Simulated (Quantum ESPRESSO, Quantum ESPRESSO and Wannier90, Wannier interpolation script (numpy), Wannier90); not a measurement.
# Ni: Hall response under strain

How sensitive is the Hall response of Ni to the lattice?

Main program and level: Quantum ESPRESSO and Wannier90; PBE, plane waves, spinors with spin–orbit coupling; Wannier interpolation.

**1. Set-up**

It takes space group Fm-3m (No. 225, cubic). The conventional cell has a = 3.524 Å, b = 3.524 Å, c = 3.524 Å, α = 90.00°, β = 90.00°, γ = 90.00°. Ni has 12 Ni at 2.49 Å nearest.

As a file:

```cif
data_structure
_symmetry_space_group_name_H-M 'P 1'
_symmetry_Int_Tables_number 1
_cell_length_a 2.4918
_cell_length_b 2.4918
_cell_length_c 2.4918
_cell_angle_alpha 60.000
_cell_angle_beta 60.000
_cell_angle_gamma 60.000
_cell_volume 10.94
loop_
_atom_site_label
_atom_site_type_symbol
_atom_site_fract_x
_atom_site_fract_y
_atom_site_fract_z
_atom_site_occupancy
Ni1 Ni 0.00000 0.00000 0.00000 1
```

The cell is taken from the Crystallography Open Database. 

**2. SCF on spinors, Quantum ESPRESSO**

Anomalous and spin Hall currents need spin–orbit coupling here, so the states are spinors from the start. The run fixes the density and the energy scale for the windows of the Wannier step. With the coupling on, the direction of the moments lowers the symmetry and decides which components may be finite.

Starting order: parallel moments, majority spin along (0.00, 0.00, 1.00).

Input file scf.in:

```
&control
  calculation = 'scf', prefix = 'w', outdir = './tmp', pseudo_dir = './pseudo'
/
&system
  ibrav = 0, nat = 1, ntyp = 1
  ecutwfc = 83
  occupations = 'smearing', smearing = 'fd', degauss = 0.003675
  nbnd = 29
  noncolin = .true., lspinorb = .true.
  starting_magnetization(1) = 0.067, angle1(1) = 0.0000, angle2(1) = 0.0000
/
&electrons
  conv_thr = 1e-09, mixing_beta = 0.4, mixing_mode = 'plain', electron_maxstep = 100
/
CELL_PARAMETERS angstrom
 0.00000000 1.76193500 1.76193500
 1.76193500 0.00000000 1.76193500
 1.76193500 1.76193500 0.00000000
ATOMIC_SPECIES
 Ni 1.0 Ni.upf
ATOMIC_POSITIONS crystal
 Ni 0.00000000 0.00000000 0.00000000
K_POINTS automatic
 10 10 10 0 0 0
```

Command:

```
> OMP_NUM_THREADS=1 mpirun -n 8 pw.x -nk 8 -in scf.in > scf.out
```

Log:

```text
[excerpt: banner, timings and solver notes left out]
Program PWSCF v.7.5 starts
     bravais-lattice index     =            0
     lattice parameter (alat)  =       4.7087  a.u.
     unit-cell volume          =      73.8238 (a.u.)^3
     number of atoms/cell      =            1
     number of atomic types    =            1
     number of electrons       =        18.00
     number of Kohn-Sham states=           29
[...]
Called by *egterg:
     Called by h_psi:
                                        0.00s GPU  (     543 calls)
     General routines
     Parallel routines
=------------------------------------------------------------------------------=
   JOB DONE.
=------------------------------------------------------------------------------=
=------------------------------------------------------------------------------=
   JOB DONE.
=------------------------------------------------------------------------------=
[key lines of the parts left out:]
total magnetization       =    -0.00     0.00     0.72 Bohr mag/cell
!    total energy              =    -335.53391388 Ry
the Fermi energy is    18.5048 ev
convergence has been achieved in  10 iterations
```

Elapsed: 15 s, on 8 MPI ranks of Arm Neoverse V1, shared host; 2 min of CPU time.

Read from the output:

| Property | Result |
| --- | --- |
| Fermi energy | 18.50 eV |
| magnetization | 0, 0, 0.72 μB |
| absolute magnetization | 0.82 μB |

The run ends ferromagnetic, in the typed pattern.

**3. States on the Wannier mesh**

This interface needs every point of a uniform mesh, without symmetry, and many empty states for the outer window.

Input file nscf.in:

```
&control
  calculation = 'nscf', prefix = 'w', outdir = './tmp', pseudo_dir = './pseudo', verbosity = 'low'
/
&system
  ibrav = 0, nat = 1, ntyp = 1
  ecutwfc = 83
  occupations = 'smearing', smearing = 'fd', degauss = 0.003675
  nbnd = 46
  noncolin = .true., lspinorb = .true.
  starting_magnetization(1) = 0.067, angle1(1) = 0.0000, angle2(1) = 0.0000
  nosym = .true., noinv = .true.
/
&electrons
  conv_thr = 1e-09, mixing_beta = 0.4, mixing_mode = 'plain', electron_maxstep = 100, diago_full_acc = .true.
/
CELL_PARAMETERS angstrom
 0.00000000 1.76193500 1.76193500
 1.76193500 0.00000000 1.76193500
 1.76193500 1.76193500 0.00000000
ATOMIC_SPECIES
 Ni 1.0 Ni.upf
ATOMIC_POSITIONS crystal
 Ni 0.00000000 0.00000000 0.00000000
K_POINTS crystal
343
 0.0000000000 0.0000000000 0.0000000000 0.00291545
 0.0000000000 0.0000000000 0.1428571429 0.00291545
 0.0000000000 0.0000000000 0.2857142857 0.00291545
 ... (the rest of the uniform mesh)
```

Command:

```
> OMP_NUM_THREADS=1 mpirun -n 8 pw.x -nk 8 -in nscf.in > nscf.out
```

Log:

```text
[excerpt: banner, timings and solver notes left out]
[banner, memory and clock lines left out]
     bravais-lattice index     =            0
     lattice parameter (alat)  =       4.7087  a.u.
     unit-cell volume          =      73.8238 (a.u.)^3
     number of atoms/cell      =            1
     number of atomic types    =            1
     number of electrons       =        18.00
     number of Kohn-Sham states=           46
     kinetic-energy cutoff     =      83.0000  Ry
     charge density cutoff     =     332.0000  Ry
[...]
new r_m :   0.4125 (alat units)  1.9424 (a.u.) for type    1
     The potential is recalculated from file :
     ./tmp/w.save/charge-density
     Starting wfcs are   20 randomized atomic wfcs +   26 random wfcs
     Band Structure Calculation
     End of band structure calculation
     Number of k-points >= 100: set verbosity='high' to print the bands.
     the Fermi energy is    18.5343 ev
     (compare with:    18.5048 eV, computed in scf)
     XML data file, pseudopotentials, collected wavefunctions
                                        0.00s GPU  (    1122 calls)
                                        0.00s GPU  (    1122 calls)
```

Run time: 47 s. Hardware: 8 MPI ranks; 6.3 min of CPU time.

**4. The interface to Wannier90**

Overlaps between neighbouring points give spreads and the position operator; the spin matrices serve the spin current.

Input file pw2wan.in:

```
&inputpp
  outdir = './tmp', prefix = 'w', seedname = 'w'
  write_mmn = .true., write_amn = .true., write_spn = .true., spn_formatted = .true.
/
```

Command:

```
> OMP_NUM_THREADS=1 mpirun -n 8 pw2wannier90.x -in pw2wan.in > pw2wannier90.out
```

Log:

```text
[excerpt: banner, timings and solver notes left out]
[banner, memory and clock lines left out]
     Reading nscf_save data
     ./tmp/w.save/
     IMPORTANT: XC functional enforced from input :
     Exchange-correlation= PBE
                           (   1   4   3   4   0   0   0)
     Any further DFT definition will be discarded
     Please, verify this is what you really want
     Reading collected, re-writing distributed wavefunctions
      Spin CASE ( non-collinear )
  Wannier mode is: standalone
  -----------------
  *** Reading nnkp
  -----------------
[...]
0.000000    0.000000    0.000000  0  1  1    1.000000
    0.000000    0.000000    0.000000  1  1  1    1.000000
[... cut ...]
  AMN calculated
  ---------------
  *** Compute  M
  ---------------
  Number of local k points =      343
     341     342     343
  MMN calculated
  ------------------
  *** Compute  Spin
  ------------------
  Number of local k points =      343
     341     342     343
  SPIN calculated
  *** Orbital terms are not computed
  *** SHC terms are not computed
  ----------------
  *** Write bands
  ----------------
  *** Plot info is not printed
  *** Parity info is not printed
  ------------
  *** Stop pp
  ------------
     Internal routines:
     Internal routines:
```

It took 20 s on 8 MPI ranks; 2.7 min of CPU time.

**5. Wannier90**

Wannier90 first disentangles the subspace, then fixes the gauge.

Input file w.win:

```
num_wann = 18
num_bands = 38
exclude_bands = 1-8
dis_win_max = 59.91
dis_froz_max = 21.5
dis_num_iter = 200
dis_conv_tol = 1e-7
dis_mix_ratio = 0.8
num_iter = 200
conv_tol = 1e-6
conv_window = 4
num_print_cycles = 50
guiding_centres = true
spinors = true
spn_formatted = true
write_u_matrices = true
begin projections
f=0.000000,0.000000,0.000000:s;p;d
end projections
begin unit_cell_cart
ang
 0.00000000 1.76193500 1.76193500
 1.76193500 0.00000000 1.76193500
 1.76193500 1.76193500 0.00000000
end unit_cell_cart
begin atoms_frac
Ni 0.00000000 0.00000000 0.00000000
end atoms_frac
mp_grid = 7 7 7
begin kpoints
 0.0000000000 0.0000000000 0.0000000000
 0.0000000000 0.0000000000 0.1428571429
 0.0000000000 0.0000000000 0.2857142857
 ... (the rest of the uniform mesh)
end kpoints
```

Command:

```
> OMP_NUM_THREADS=1 mpirun -n 8 wannier90.x w > wannier90.out
```

Log:

```text
[excerpt: banners, tables of k-points and intermediate centres left out]
                                    SYSTEM
                                    ------
                              Lattice Vectors (Ang)
                    a_1     0.000000   1.761935   1.761935
                    a_2     1.761935   0.000000   1.761935
                    a_3     1.761935   1.761935   0.000000
                   Unit Cell Volume:      10.93955  (Ang^3)
                        Reciprocal-Space Vectors (Ang^-1)
                    b_1    -1.783035   1.783035   1.783035
[...]
 All done: wannier90 exiting
```

Read from the output:

- gauge-invariant spread: 10.50 Å²
- diagonal spread: 3.52e-5 Å²
- off-diagonal spread: 6.646 Å²
- total spread: 17.15 Å²

Interpolated by postw90 (geninterp) along a path through the zone, the model misses the run's bands near the Fermi energy by 13 meV r.m.s. (98 meV at most).

**6. Sums over the zone**

The Berry curvature peaks sharply where spin–orbit coupling splits states near the Fermi energy, so the sum is repeated on finer meshes, and a temperature smooths the occupation step.

A script takes Wannier90's subspace and gauge as they are, with no iterations of its own, and reads the exact spin matrices. Pairs of states closer than 0.02 eV are damped in the spin and orbital sums (the key broadening serves the optics alone). Meshes are rounded to multiples of the Wannier mesh, and the results are averaged over the point group, which imposes its zeros and equalities. Vectors are given as (σ_yz, σ_zx, σ_xy). The axis is that of the majority spin, which the programs print as a positive magnetization (up less down electrons); the magnetic moment of electrons points against their spin, so papers that count along it give the other sign.

Input file berry.in:

```
seed = w
model = wannier90
reduce_mesh = true
fermi_energy = 18.50481
temperature = 300
threads = 8
electrons = 10
moments = 0.000 0.000 0.764
meshes = 49 49 49  105 105 105  154 154 154
outer_window = 9.16 59.91
frozen_window = 9.16 21.5
broadening = 0.05
plane = -0.5 -0.5 -0.0  1 0 0  0 1 0
plane_points = 61
node_window = 0.2
node_mesh = 14
```

Command:

```
> python berry.py berry.in
```

Log:

```text
Wannier interpolation of Berry-phase quantities

 bands 38, functions 18, k-points 343 (7 7 7), neighbours 8
 states in the outer window: 22 to 36; frozen: 10 to 12
 subspace: Omega_I = 10.5009 A^2 [...]; least singular value of the projections 2.44e-01; [...]; share on the trial orbitals 0.9724
 total spread 17.1471 A^2
   n      centre (A)                     spread (A^2)
   1    0.0000    0.0000    0.0000     1.3826
   2    0.0000    0.0000    0.0000     1.3942
   3    0.0000    0.0000    0.0000     1.7143
   4    0.0000    0.0000    0.0000     1.7295
   5    0.0000    0.0000    0.0000     1.7143
   6    0.0000    0.0000    0.0000     1.7295
[...]
sums are averaged over 16 operations of the point group (8 with time reversal)
 Fermi level of the model for 10 electrons at 300 K: 18.5208 eV (+16 meV from the typed one)
 model ready after 7 s

 anomalous Hall conductivity at the Fermi level (S/cm)
   mesh            T = 0: yz          zx          xy    |  T: yz          zx          xy       seconds   points summed
   49   49   49          0.0         0.0      2434.0  |         0.0         0.0      2174.6       9.3    117649
  105  105  105          0.0         0.0      2357.6  |         0.0         0.0      2257.6       7.7     98784
  154  154  154          0.0         0.0      2440.1  |         0.0         0.0      2137.7      21.7    286062
 mesh 49 49 49: spin Hall z:xy x:yz y:zx    1261.1    2246.0    2089.1; orbital    1025.2    1173.9    1174.6; Nernst   0.000   0.000   0.915
 mesh 105 105 105: spin Hall z:xy x:yz y:zx    1288.2    2227.2    2072.8; orbital    1041.3    1178.6    1161.6; Nernst   0.000   0.000   1.359
 mesh 154 154 154: spin Hall z:xy x:yz y:zx    1269.2    2227.7    2073.8; orbital    1043.4    1174.9    1150.3; Nernst   0.000   0.000   0.753
 largest part removed by the averaging on the shifted mesh 49 49 49 (noise of model and mesh): ahc 26, shc 29, ohc 54

 at the Fermi level, T = 300 K: states below 10.000, density of states 1.655 /eV a cell
 anomalous Nernst conductivity yz zx xy (A/(m K)):     0.000     0.000     0.753
 plasma energies xx yy zz (eV):    6.693    6.693    6.666
 spin moment of the model (muB):    0.000    0.000    0.671
 orbital moment about the atoms (muB):   0.0000   0.0000   0.0577
 spin Hall conductivity ((hbar/e) S/cm); rows current, columns field
   x         0.0        0.0        0.0
             0.0        0.0     2227.7
             0.0    -2073.8        0.0
   y         0.0        0.0    -2227.7
             0.0        0.0        0.0
          2073.8        0.0        0.0
   z         0.0     1269.2        0.0
         -1269.2        0.0        0.0
             0.0        0.0        0.0
 orbital (atom-centred) Hall conductivity ((hbar/e) S/cm); rows current, columns field
   x         0.0        0.0        0.0
             0.0        0.0     1174.9
             0.0    -1150.3        0.0
   y         0.0        0.0    -1174.9
             0.0        0.0        0.0
          1150.3        0.0        0.0
   z         0.0     1043.4        0.0
         -1043.4        0.0        0.0
             0.0        0.0        0.0
[...]
curvature map on 61 x 61 points: largest |Omega| x y z (A^2)     8503.8     8503.8     2601.4

 touching points of neighbouring bands within 0.2 eV: 39 found (9 s; the search isn't exhaustive)
    k (fractional)              lower band  E-EF (eV)  Chern number
   0.1039   0.1039  -0.2638       11      -0.023 line or unresolved
  -0.1039  -0.1039   0.2638       11      -0.023 line or unresolved
   0.4686   0.4640  -0.0674        8       0.031 line or unresolved
   0.4646   0.4679  -0.0675        8       0.031 line or unresolved
  -0.3555  -0.3555   0.0000       11      -0.065       -1
  -0.3677  -0.3677  -0.2638       11      -0.023 line or unresolved
   0.3555   0.3555   0.0000       11      -0.065       +1
   0.3677   0.3677   0.2638       11      -0.023 line or unresolved
  -0.1039  -0.3677   0.0000       11      -0.023 line or unresolved
  -0.3677  -0.1039   0.0000       11      -0.023 line or unresolved
  -0.0096   0.3774   0.3871       10       0.080       -1
   0.3774  -0.0096   0.3871       10       0.080       -1
   0.1039   0.3677   0.0000       11      -0.023 line or unresolved
   0.3677   0.1039   0.0000       11      -0.023 line or unresolved
   0.3759   0.3759   0.0000       10      -0.028       -1
   0.4617  -0.4716  -0.0099        8       0.031 line or unresolved
  -0.4716   0.4617  -0.0099        8       0.031 line or unresolved
  -0.0617  -0.3522  -0.4139        9      -0.192 line or unresolved
  -0.3522  -0.0617  -0.4139        9      -0.192 line or unresolved
  -0.0486   0.4514   0.5000        8       0.016       -1
   0.4514  -0.0486   0.5000        8       0.016       -1
   0.0486  -0.4514  -0.5000        8       0.016       +1
  -0.4514   0.0486  -0.5000        8       0.016       +1
   0.4641  -0.4685  -0.0044        8       0.031 line or unresolved
  -0.4685   0.4641  -0.0044        8       0.031 line or unresolved
  -0.3759  -0.3759   0.0000       10      -0.028       +1
  -0.3981  -0.0345  -0.3873        9      -0.108       -1
  -0.0345  -0.3981  -0.3873        9      -0.108       -1
  -0.0541   0.3598   0.3057        9      -0.147 line or unresolved
   0.3598  -0.0541   0.3057        9      -0.147 line or unresolved
  -0.4795  -0.4576   0.0630        8       0.032 line or unresolved
  -0.3528   0.0345  -0.3635        9      -0.108       +1
   0.0345  -0.3528  -0.3635        9      -0.108       +1
   0.3528  -0.0107   0.3873        9      -0.108       -1
  -0.0107   0.3528   0.3873        9      -0.108       -1
   0.0107   0.3981   0.3635        9      -0.108       +1
   0.3981   0.0107   0.3635        9      -0.108       +1
  -0.3835  -0.0051  -0.3886        8      -0.068 line or unresolved
  -0.0051  -0.3835  -0.3886        8      -0.068 line or unresolved

 done after 57 s
```

It took 57 s on 8 threads; peak memory 0.39 GiB; 5.8 min of CPU time.

The model follows the run's bands within 1.5 eV of the Fermi energy to 13 meV r.m.s. and 98 meV at worst, inside the 50 and 400 meV that were set as limits.

On the meshes from coarse to fine the Hall conductivity along the spin axis at 300 K reads 2175, 2258 and 2138 S/cm. The last step changes it by about 6 %.

On the meshes from coarse to fine the spin Hall component z:xy at 300 K reads 1261, 1288 and 1269 (hbar/e) S/cm. The last step changes it by about 1 %, so at the Fermi energy the sum has settled for this model.

T = 300 K, mesh [154, 154, 154]. Table of anomalous Hall conductivity, xy by shift of the Fermi energy, zero at the neutral filling:

| shift of the Fermi energy (eV) | anomalous Hall conductivity, xy (S/cm) |
| --- | --- |
| -1.50 | -1394 |
| -1.40 | -697 |
| -1.30 | -565 |
| -1.20 | -787 |
| -1.10 | -1206 |
| -1.00 | -1735 |
| -0.90 | -2385 |
| -0.80 | -2702 |
| -0.65 | -1580 |
| -0.55 | -604 |
| -0.45 | -315 |
| -0.35 | -78.9 |
| -0.25 | 233 |
| -0.15 | 858 |
| -0.05 | 1973 |
| 0.00 | 2138 |
| 0.05 | 1875 |
| 0.15 | 1380 |
| 0.25 | 1053 |
| 0.35 | 645 |
| 0.45 | 346 |
| 0.55 | 244 |
| 0.65 | 190 |
| 0.80 | 139 |
| 0.90 | 116 |
| 1.00 | 98 |
| 1.10 | 84.1 |
| 1.20 | 73 |
| 1.30 | 64 |
| 1.40 | 56.5 |
| 1.50 | 50.2 |

T = 300 K, mesh [154, 154, 154]. Table of spin Hall conductivity, z:xy by shift of the Fermi energy, zero at the neutral filling:

| shift of the Fermi energy (eV) | spin Hall conductivity, z:xy ((hbar/e) S/cm) |
| --- | --- |
| -1.50 | -643 |
| -1.40 | -611 |
| -1.30 | -383 |
| -1.20 | -227 |
| -1.10 | -131 |
| -1.00 | 229 |
| -0.90 | 996 |
| -0.80 | 1248 |
| -0.65 | 383 |
| -0.55 | 250 |
| -0.45 | 258 |
| -0.35 | 310 |
| -0.25 | 422 |
| -0.15 | 679 |
| -0.05 | 1167 |
| 0.00 | 1269 |
| 0.05 | 1172 |
| 0.15 | 986 |
| 0.25 | 694 |
| 0.35 | 447 |
| 0.45 | 282 |
| 0.55 | 220 |
| 0.65 | 185 |
| 0.80 | 148 |
| 0.90 | 131 |
| 1.00 | 117 |
| 1.10 | 105 |
| 1.20 | 95.1 |
| 1.30 | 86.7 |
| 1.40 | 79.4 |
| 1.50 | 73 |

**7. SCF on spinors, Quantum ESPRESSO**

The cell is changed (volume strain -0.060, counted from the unstrained cell), and the chain is run anew.

Starting order: parallel moments, majority spin along (0.00, 0.00, 1.00).

The cell differs from the one that the last finished run ended in (a 2.492 → 2.441 Å, b 2.492 → 2.441 Å, c 2.492 → 2.441 Å).

Edit scf.in of step 2 so:

```diff
@@ -15,5 +15,5 @@
 CELL_PARAMETERS angstrom
- 0.00000000 1.76193500 1.76193500
- 1.76193500 0.00000000 1.76193500
- 1.76193500 1.76193500 0.00000000
+ 0.00000000 1.72596705 1.72596705
+ 1.72596705 0.00000000 1.72596705
+ 1.72596705 1.72596705 0.00000000
 ATOMIC_SPECIES
```

Command:

```
> OMP_NUM_THREADS=1 mpirun -n 8 pw.x -nk 8 -in scf.in > scf.out
```

Log:

```text
[excerpt: banner, timings and solver notes left out]
[banner, memory and clock lines left out]
     bravais-lattice index     =            0
     lattice parameter (alat)  =       4.6126  a.u.
     unit-cell volume          =      69.3943 (a.u.)^3
     number of atoms/cell      =            1
     number of atomic types    =            1
     number of electrons       =        18.00
[...]
xc contribution           =     -42.88009909 Ry
     ewald contribution        =    -227.72458664 Ry
     total magnetization       =     0.00    -0.00     0.72 Bohr mag/cell
     absolute magnetization    =     0.80 Bohr mag/cell
     convergence has been achieved in  12 iterations
     XML data file, charge density, pseudopotentials, collected wavefunctions
                                        0.00s GPU  (     594 calls)
                                        0.00s GPU  (     594 calls)
[key lines of the parts left out:]
!    total energy              =    -335.53178798 Ry
the Fermi energy is    19.9779 ev
```

Run time: 17 s. Hardware: 8 MPI ranks; 2.3 min of CPU time.

Read from the output:

```yaml
fermi_energy: 19.98 eV
magnetization: 0, 0, 0.72 μB
absolute_magnetization: 0.8 μB
```

The run ends ferromagnetic, in the typed pattern.

[end of part 1 of 2]

[Logs and program files are shortened in this print: banners, set-up blocks, solver, clock and traceback lines can be left out without a mark of their own.]

[Logs are printed without paths, hosts, clocks, repeated set-up lines and the standing remarks that a program may print on its own settings, such as how far it seeks lower states.]

[Hosts, paths, dates, database ids (printed as entryN), source tags and the programs' standing remarks are cut or masked in the printed files.]

[Where a cell is said to come from a database of computed structures, the database is the Materials Project.]

[Lattice constants of own cells that a recipe calls measured were typed without a cited source.]
